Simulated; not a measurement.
# Formation energy and levels of the substitutional impurity Hf_Si in SiC (F-43m)

Aim: at which Fermi levels does Hf_Si in SiC (F-43m) change its charge? The model is a cell of 54 host atoms with 1 Si taken out and 1 Hf put in.

Program: an electronic-structure code. Level of theory: place-levels on r2SCAN runs: charge-transition levels and formation energies with image-charge correction and potential alignment at the atomic sites; PAW set soft_1. Results are calculated unless marked as measured.

Experimental background.

For SiC, cubic 3C zincblende (literature value), “Insight into the structural, elastic and electronic properties of a new orthorhombic 6O-SiC polytype” (2020, pmc:7200658) quotes earlier work: band gap (indirect gap) 2.4 eV [literature value; measurement temperature and method not stated].

**1. The starting structure**

The cell holds 54 atoms: 26 Si, 27 C and 1 Hf. Its edges and angles: a = 9.242 Å, b = 9.242 Å, c = 9.242 Å, α = 60.0°, β = 60.0°, γ = 60.0°. It derives from SiC (space group F-43m). Nearest the centre at fractional (0.333, 0.667, 0.667): Hf35 at 0.00 Å, C30 at 1.89 Å, C34 at 1.89 Å, C36 at 1.89 Å, C18 at 1.89 Å, Si25 at 3.08 Å, Si23 at 3.08 Å, Si13 at 3.08 Å.

Coordinates:

```xyz
54
Lattice="0.0000 6.5349 6.5349 6.5349 0.0000 6.5349 6.5349 6.5349 0.0000" Properties=species:S:1:pos:R:3 pbc="T T T"
Si    0.0000    0.0000    0.0000
C     1.0891    1.0891    1.0891
Si    2.1783    2.1783    0.0000
C     3.2674    3.2674    1.0891
Si    4.3566    4.3566    0.0000
C     5.4457    5.4457    1.0891
Si    2.1783    0.0000    2.1783
C     3.2674    1.0891    3.2674
Si    4.3566    2.1783    2.1783
C     5.4457    3.2674    3.2674
Si    6.5349    4.3566    2.1783
C     7.6240    5.4457    3.2674
Si    4.3566    0.0000    4.3566
C     5.4457    1.0891    5.4457
Si    6.5349    2.1783    4.3566
C     7.6240    3.2674    5.4457
Si    8.7132    4.3566    4.3566
C     9.8023    5.4457    5.4457
Si    0.0000    2.1783    2.1783
C     1.0891    3.2674    3.2674
Si    2.1783    4.3566    2.1783
C     3.2674    5.4457    3.2674
Si    4.3566    6.5349    2.1783
C     5.4457    7.6240    3.2674
Si    2.1783    2.1783    4.3566
C     3.2674    3.2674    5.4457
Si    4.3566    4.3566    4.3566
C     5.4457    5.4457    5.4457
Si    6.5349    6.5349    4.3566
C     7.6240    7.6240    5.4457
Si    4.3566    2.1783    6.5349
C     5.4457    3.2674    7.6240
Si    6.5349    4.3566    6.5349
C     7.6240    5.4457    7.6240
Hf    8.7132    6.5349    6.5349
C     9.8023    7.6240    7.6240
Si    0.0000    4.3566    4.3566
C     1.0891    5.4457    5.4457
Si    2.1783    6.5349    4.3566
C     3.2674    7.6240    5.4457
Si    4.3566    8.7132    4.3566
C     5.4457    9.8023    5.4457
Si    2.1783    4.3566    6.5349
C     3.2674    5.4457    7.6240
Si    4.3566    6.5349    6.5349
C     5.4457    7.6240    7.6240
Si    6.5349    8.7132    6.5349
C     7.6240    9.8023    7.6240
Si    4.3566    4.3566    8.7132
C     5.4457    5.4457    9.8023
Si    6.5349    6.5349    8.7132
C     7.6240    7.6240    9.8023
Si    8.7132    8.7132    8.7132
C     9.8023    9.8023    9.8023
```

The host's dielectric constants go in as inputs: 7.06 for the electrons alone, 10.43 with the ions, computed on the host (DFPT, PBEsol, on the r2SCAN cell), and a cell off the functional's own equilibrium shifts the ionic part.

The cell's shortest repeat is 9.2 Å.

**2. The runs of each charge state**

Levels follow from differences of total energies between charge states, each relaxed by itself.

Random displacements of about 0.05 Å break the site symmetry at the start, so that the relaxation can reach a distorted minimum if there is one. Forces are taken on a 2×2×2 shifted mesh. The cell holds 1 electron more than the neutral one, with a uniform background that keeps it neutral on the whole. The electron count is odd, so at least one spin is unpaired; this run locks the moment at 1 μB.

The sampling was tested on the host first: at the k-points planned (1x1x1 shifted 0.25 0.25 0.25) its energy lies 0.119 eV an atom from the dense-mesh value, so the final energies take a denser sampling.

One of the inputs; charge, spin and start change from state to state.

The input, qm1_M1.relax/input.yaml:

```yaml
crystal:
  lattice:
    - [0.0, 2.17829624, 2.17829624]
    - [2.17829624, 0.0, 2.17829624]
    - [2.17829624, 2.17829624, 0.0]
  atoms:
    - { symbol: Si, position: [0.0, 0.0, 0.0] }
    - { symbol: C, position: [0.25, 0.25, 0.25] }
  supercell: [3, 3, 3]
  defects: [{ substitution: { at: 34, symbol: Hf } }]
total_charge: -1
basis:
  ecutwfc: 500
  xc_grid: 2
hamiltonian:
  xc: r2scan
  pseudopotentials: { kind: paw, paw: { folder: soft_1 } }
kpoints:
  mp_grid: { grid: [2, 2, 2], shift: [0.5, 0.5, 0.5] }
magnetization:
  spin_polarized: true
  initial_magnetization: 1
  spin_locking: { lock_magnetization: hard }
scf:
  occupations: { method: fixed }
  max_iter: 80
output:
  forces: true
  charged_corrections: { epsilon: 7.06, static_epsilon: 10.43 }
relax:
  f_tol: 0.02
  max_steps: 80
  random_displacement: { amplitude: 0.05, seed: 7260 }
checkpoint:
  write: "../qm1_M1.relax.run"
  compress: false
  write_wavefunctions: true
  write_every: 100000
```

Run with:

```console
> dft run input.yaml --threads 4 --pin off --max-ram 7536MiB --backend cpu --events-out ev --progress --plain --runs-dir out
```

The run of this state that the levels use, under r2SCAN:

The input, qm1_M1.point/input.yaml:

```yaml
crystal:
  checkpoint: "../qm1_M1.relax.run"
  host: checkpoint
total_charge: -1
basis:
  ecutwfc: 500
  xc_grid: 2
hamiltonian:
  xc: r2scan
  pseudopotentials: { kind: paw, paw: { folder: soft_1 } }
kpoints:
  mp_grid: { grid: [2, 2, 2], shift: [0.5, 0.5, 0.5] }
magnetization:
  spin_polarized: true
  initial_magnetization: 1
  spin_locking: { lock_magnetization: hard }
scf:
  occupations: { method: fixed }
  max_iter: 80
output:
  forces: true
  eigenvalues: true
  charged_corrections:
    epsilon: 7.06
    static_epsilon: 10.43
    defect_position: [0.333333, 0.666667, 0.666667]
  eigenstates: { localisation: true }
  populations: true
  efg: {}
  band_densities: [{ bands: [v1, v1] }, { bands: [c1, c1] }]
  write_density: true
  write_potential: true
  volumetric_format: npy
  elf: true
checkpoint:
  read: "../qm1_M1.relax.run"
  write: "../qm1_M1.point.run"
  compress: false
  write_wavefunctions: false
  write_every: 100000
```

Relaxations under r2SCAN at a 2×2×2 shifted mesh; times on 4 threads of Arm Neoverse V1, shared host:

| charge | moment (μB) | occupations | outcome | steps | largest displacement against the far atoms (Å) | time |
| --- | --- | --- | --- | --- | --- | --- |
| −1 | 1 | fixed | converged | 7 | 0.19 | 6.8 min |
| 0 | 0 | fixed | converged | 5 | 0.18 | 2.5 min |
| +1 | 1 | fixed | converged | 6 | 0.22 | 7.7 min |

Single points under r2SCAN at a 2×2×2 shifted mesh; times on 4 threads of Arm Neoverse V1, shared host:

| charge | moment (μB) | occupations | outcome | time |
| --- | --- | --- | --- | --- |
| −1 | 1 | fixed | converged | 64 s |
| 0 | 0 | fixed | converged | 29 s |
| +1 | 1 | fixed | converged | 64 s |

Distances (Å) from Hf35 to the nearest atoms after relaxation with r2SCAN:

| charge | moment (μB) | 1. | 2. | 3. | 4. | 5. | 6. |
| --- | --- | --- | --- | --- | --- | --- | --- |
| −1 | 1 | C 2.07 | C 2.08 | C 2.08 | C 2.08 | Si 3.10 | Si 3.10 |
| 0 | 0 | C 2.07 | C 2.07 | C 2.07 | C 2.07 | Si 3.11 | Si 3.11 |
| +1 | 1 | C 2.08 | C 2.08 | C 2.08 | C 2.09 | Si 3.07 | Si 3.08 |

**3. Levels against the band edges, r2SCAN**

A charged cell interacts with its images and the background, and its potential has another zero than the host's. place-levels removes the first by a point-charge model, screened by the static dielectric constant since the ions have relaxed around the charge, and the second by comparing potentials at atoms far from the defect.

The host is a run of the defect-free crystal in the same cutoffs, grids and k-points, so that basis and sampling errors cancel in part in the differences. The host is run in a cell of 2 atoms on a matching mesh. Its band edges are searched through the zone by a band path, so the gap is smaller than, or equal to, that on the mesh. Chemical potentials are energies per atom of Si (diamond) and Hf (hcp), run with the same functional and cutoff.

The input, levels.point.yaml:

```yaml
host:
  run: host.point.run
states: [qm1_M1.point.run, q0.point.run, qp1_M1.point.run]
geometry_from:
  qm1_M1.point.run: qm1_M1.relax.run
  q0.point.run: q0.relax.run
  qp1_M1.point.run: qp1_M1.relax.run
  host.point.run: host.relax.run
chemical_potentials:
  Si:
    energy: -639.06578
    dataset: <sha256 of the dataset>
  Hf:
    energy: -15733.791958
    dataset: "<sha256 of the dataset>"
epsilon: 7.06
static_epsilon: 10.43
vertical:
  - { from: qm1_M1.point.run, to: qm1_M1.point_neutral.run }
  - { from: qp1_M1.point.run, to: qp1_M1.point_neutral.run }
```

Run with:

```console
> dft place-levels levels.point.yaml -- --threads 4 --pin off --max-ram 7536MiB
```

Numbers of over 12 decimals in the logs are rounded to 6 here.

Log:

```text
[... repeated set-up lines and file paths are left out, and long positions are rounded to six places ...]
(+1/0) 0.046 eV beneath the valence edge (-0.277 eV without the band-filling correction), in the valence band
(0/-1) 1.766 eV above the valence edge (+2.389 eV without the band-filling correction), in the conduction band
formation energy of charge +1: +2.009 eV with the Fermi level at the valence edge
formation energy of charge 0: +1.963 eV with the Fermi level at the valence edge
formation energy of charge -1: +3.729 eV with the Fermi level at the valence edge
vertical -1 to 0: no energy, since no alignment is typed
  the change from vertical[0].from (qm1_M1.point.run) to vertical[0].to (qm1_M1.point_neutral.run): by its potential at epsilon 7.06 it stands at 0.308 0.642 0.642, with an rms radius of about 4.5 Å (2.6 2.6 2.6 Å across the planes of the cell's vectors); [...]
vertical +1 to 0: no energy, since no alignment is typed
  the change from vertical[1].from (qp1_M1.point.run) to vertical[1].to (qp1_M1.point_neutral.run): by its potential at epsilon 7.06 it stands at 0.428 0.754 0.743, with an rms radius of about 3.5 Å (1.9 2.0 2.1 Å across the planes of the cell's vectors); [...]
  edges by r2scan, gap 1.710 eV; the host is sampled to repeats of 18.48 Å
  the defect's cells are sampled to repeats of 18.48 Å, like sampling
  charge +1: -39167.7817 eV with its correction of +0.637 eV, at epsilon 10.43, aligned at sites: +0.3950 eV, mean over 19 atomic sites at or beyond 4.62 Å from the defect at [0.3333, 0.6667, 0.6667], with -0.000000 for the charge's moments and without [...]
  charge 0: +0.000 eV for its dipole among its images, +0.000 omitted
  charge -1: -39146.9141 eV with its correction of -0.322 eV, at epsilon 10.43, aligned at sites: +0.5642 eV, mean over 19 atomic sites at or beyond 4.62 Å from the defect at [0.3333, 0.6667, 0.6667], with +0.000000 for the charge's moments and without [...]
  of states[2] (qp1_M1.point.run): it parts from the run at its places by a charge that spreads by about 2.1 Å along one vector (1.3 Å or more is wide), by its potential at epsilon 7.06, taken for that of held ions (one typed too small widens it), where the [...]
  of states[1] (q0.point.run): its alignment with the host at atomic sites is doubtful: the mean over the far sites moves by +0.1317 eV from their farther parts to their nearer, more than 0.05 eV. [...]
  of states[0] (qm1_M1.point.run): it parts from the run at its places by a charge that spreads by about 2.6 Å along one vector (1.3 Å or more is wide), by its potential at epsilon 7.06, taken for that of held ions (one typed too small widens it), where the [...]
  of vertical[0].from (qm1_M1.point.run): stability_check_not_made; [...]
  of vertical[1].from (qp1_M1.point.run): stability_check_not_made; [...]
```

Wall time 0.32 s (4 threads of Arm Neoverse V1, shared host).

Levels between the charges placed, in eV above the valence top:

|  | gap (eV) | (+1/0) | (0/−1) |
| --- | --- | --- | --- |
| r2SCAN | 1.71 | -0.05 | 1.77 |

Corrections by state:

| charge | moment (μB) | image terms and alignment (eV) | band filling (eV) | ε used | over the lowest of its charge, as the program ranks them, band filling apart (eV) |
| --- | --- | --- | --- | --- | --- |
| +1 | 1.0 | 0.637 | -0.231 | 10.43 | 0.000 |
| 0 | 0.0 | 0.000 | - | - | 0.000 |
| −1 | 1.0 | -0.322 | -0.623 | 10.43 | 0.000 |

The charged structures listed were also run neutral, and place-levels reads from each pair, by the potential or the spins, how wide the charge is by which they differ; that can be the carrier of either run.

| charge | rms radius (Å) | spread where it is widest against the cell (Å) | wide from (Å) | reading |
| --- | --- | --- | --- | --- |
| +1 | 3.5 | 2.07 | 1.31 | wide |
| −1 | 4.5 | 2.60 | 1.31 | wide |

The neutral runs of these pairs need not share the spin of the lowest neutral state, and very wide values only mean spread over the cell.

From the program's caveats on the states, each cut to its opening words:

- charge +1 (1 μB): it parts from the run at its places by a charge that spreads by about 2.1 Å along one vector (1.3 Å or more is wide), by its potential at epsilon 7.06, taken [...]
- charge +1 (1 μB): a band-filling correction moves a carrier to the host's band edge, which changes its energy by -0.231 eV
- charge +1 (1 μB), −1 (1 μB): flagged: stability check not made
- charge 0: its alignment with the host at atomic sites is doubtful: the mean over the far sites moves by +0.1317 eV from their farther parts to their nearer, more than [...]
- charge −1 (1 μB): it parts from the run at its places by a charge that spreads by about 2.6 Å along one vector (1.3 Å or more is wide), by its potential at epsilon 7.06, taken [...]
- charge −1 (1 μB): a band-filling correction moves a carrier to the host's band edge, which changes its energy by -0.623 eV
- charge −1 (1 μB): its alignment with the host at atomic sites is doubtful: the mean over the far sites moves by +0.1231 eV from their farther parts to their nearer, more than [...]

Formation energies (eV), elemental references (Δμ(Si) = 0.00 eV, Δμ(Hf) = 0.00 eV):

| charge | Fermi level at the valence top | at the conduction bottom |
| --- | --- | --- |
| +1 | 2.01 | 3.72 |
| 0 | 1.96 | 1.96 |
| −1 | 3.73 | 2.02 |

**4. Outcome**

```json
{
 "gap of the host": "1.71 eV (r2SCAN)",
 "level (plus 1/0)": "0.05 eV below the valence top (-0.28 eV above the valence top without the band-filling term)",
 "level (0/minus 1)": "1.77 eV above the valence top, past the conduction bottom (2.39 eV above the valence top without the band-filling term)",
 "lowest of the charges placed, just above the valence top (0.02 eV)": "0",
 "lowest of the charges placed, just below the conduction bottom (0.02 eV)": "0",
 "lowest formation energy at mid-gap of the charges run, elemental references": "1.96 eV"
}
```

In words: Of the charges placed (−1, 0 and +1), 0 is the lowest from 0.02 eV above the valence top to 0.02 eV below the conduction bottom, a gap of 1.71 eV. States placed: +1 at 1 μB; 0 at 0 μB; −1 at 1 μB. Other spin states or structures, where not listed, weren't placed. The program finds carriers beyond a band edge of the host and adds a band-filling term at charge −1 (-0.62 eV) and +1 (-0.23 eV); steps to such a charge show no bound level, and a defect level inside a band would be read the same way. Hf is taken at its element; compounds, which aren't counted here, bound the chemical potentials and would shift these formation energies. The program doubts the alignment of potentials for at least one state, a sign that the cell is small. Limits: r2SCAN makes the gap too small and tends to spread out bound carriers; spin–orbit coupling, which can matter with heavy atoms, is left out.

Computed beside measured:

| quantity | measured | r2SCAN |
| --- | --- | --- |
| band gap (least gap of the host) (eV) | 2.4 | 1.71 (-0.69 eV) |

Measured values from pmc:7200658 (2020).

**Verdict.** The band gap is off by -0.69 eV: a clear miss. Local and semilocal functionals usually give gaps below the measured ones. Zero-point and thermal motion shift the measured gap.

[Logs are printed without paths, hosts, clocks, repeated set-up lines and the standing remarks that a program may print on its own settings, such as how far it seeks lower states.]

[Hosts, paths, dates, database ids (printed as entryN), source tags and the programs' standing remarks are cut or masked in the printed files.]

[Where a table of states has a column of steps, it counts the stored structures, which are thinned; the runs took as many ionic steps or more.]

[A defect's name tells the site on which it was built; relaxed atoms can leave that site.]

[For some hosts the program warned that the k-mesh of the response run may be too coarse for force constants and the static dielectric constant; such warnings are not shown here.]
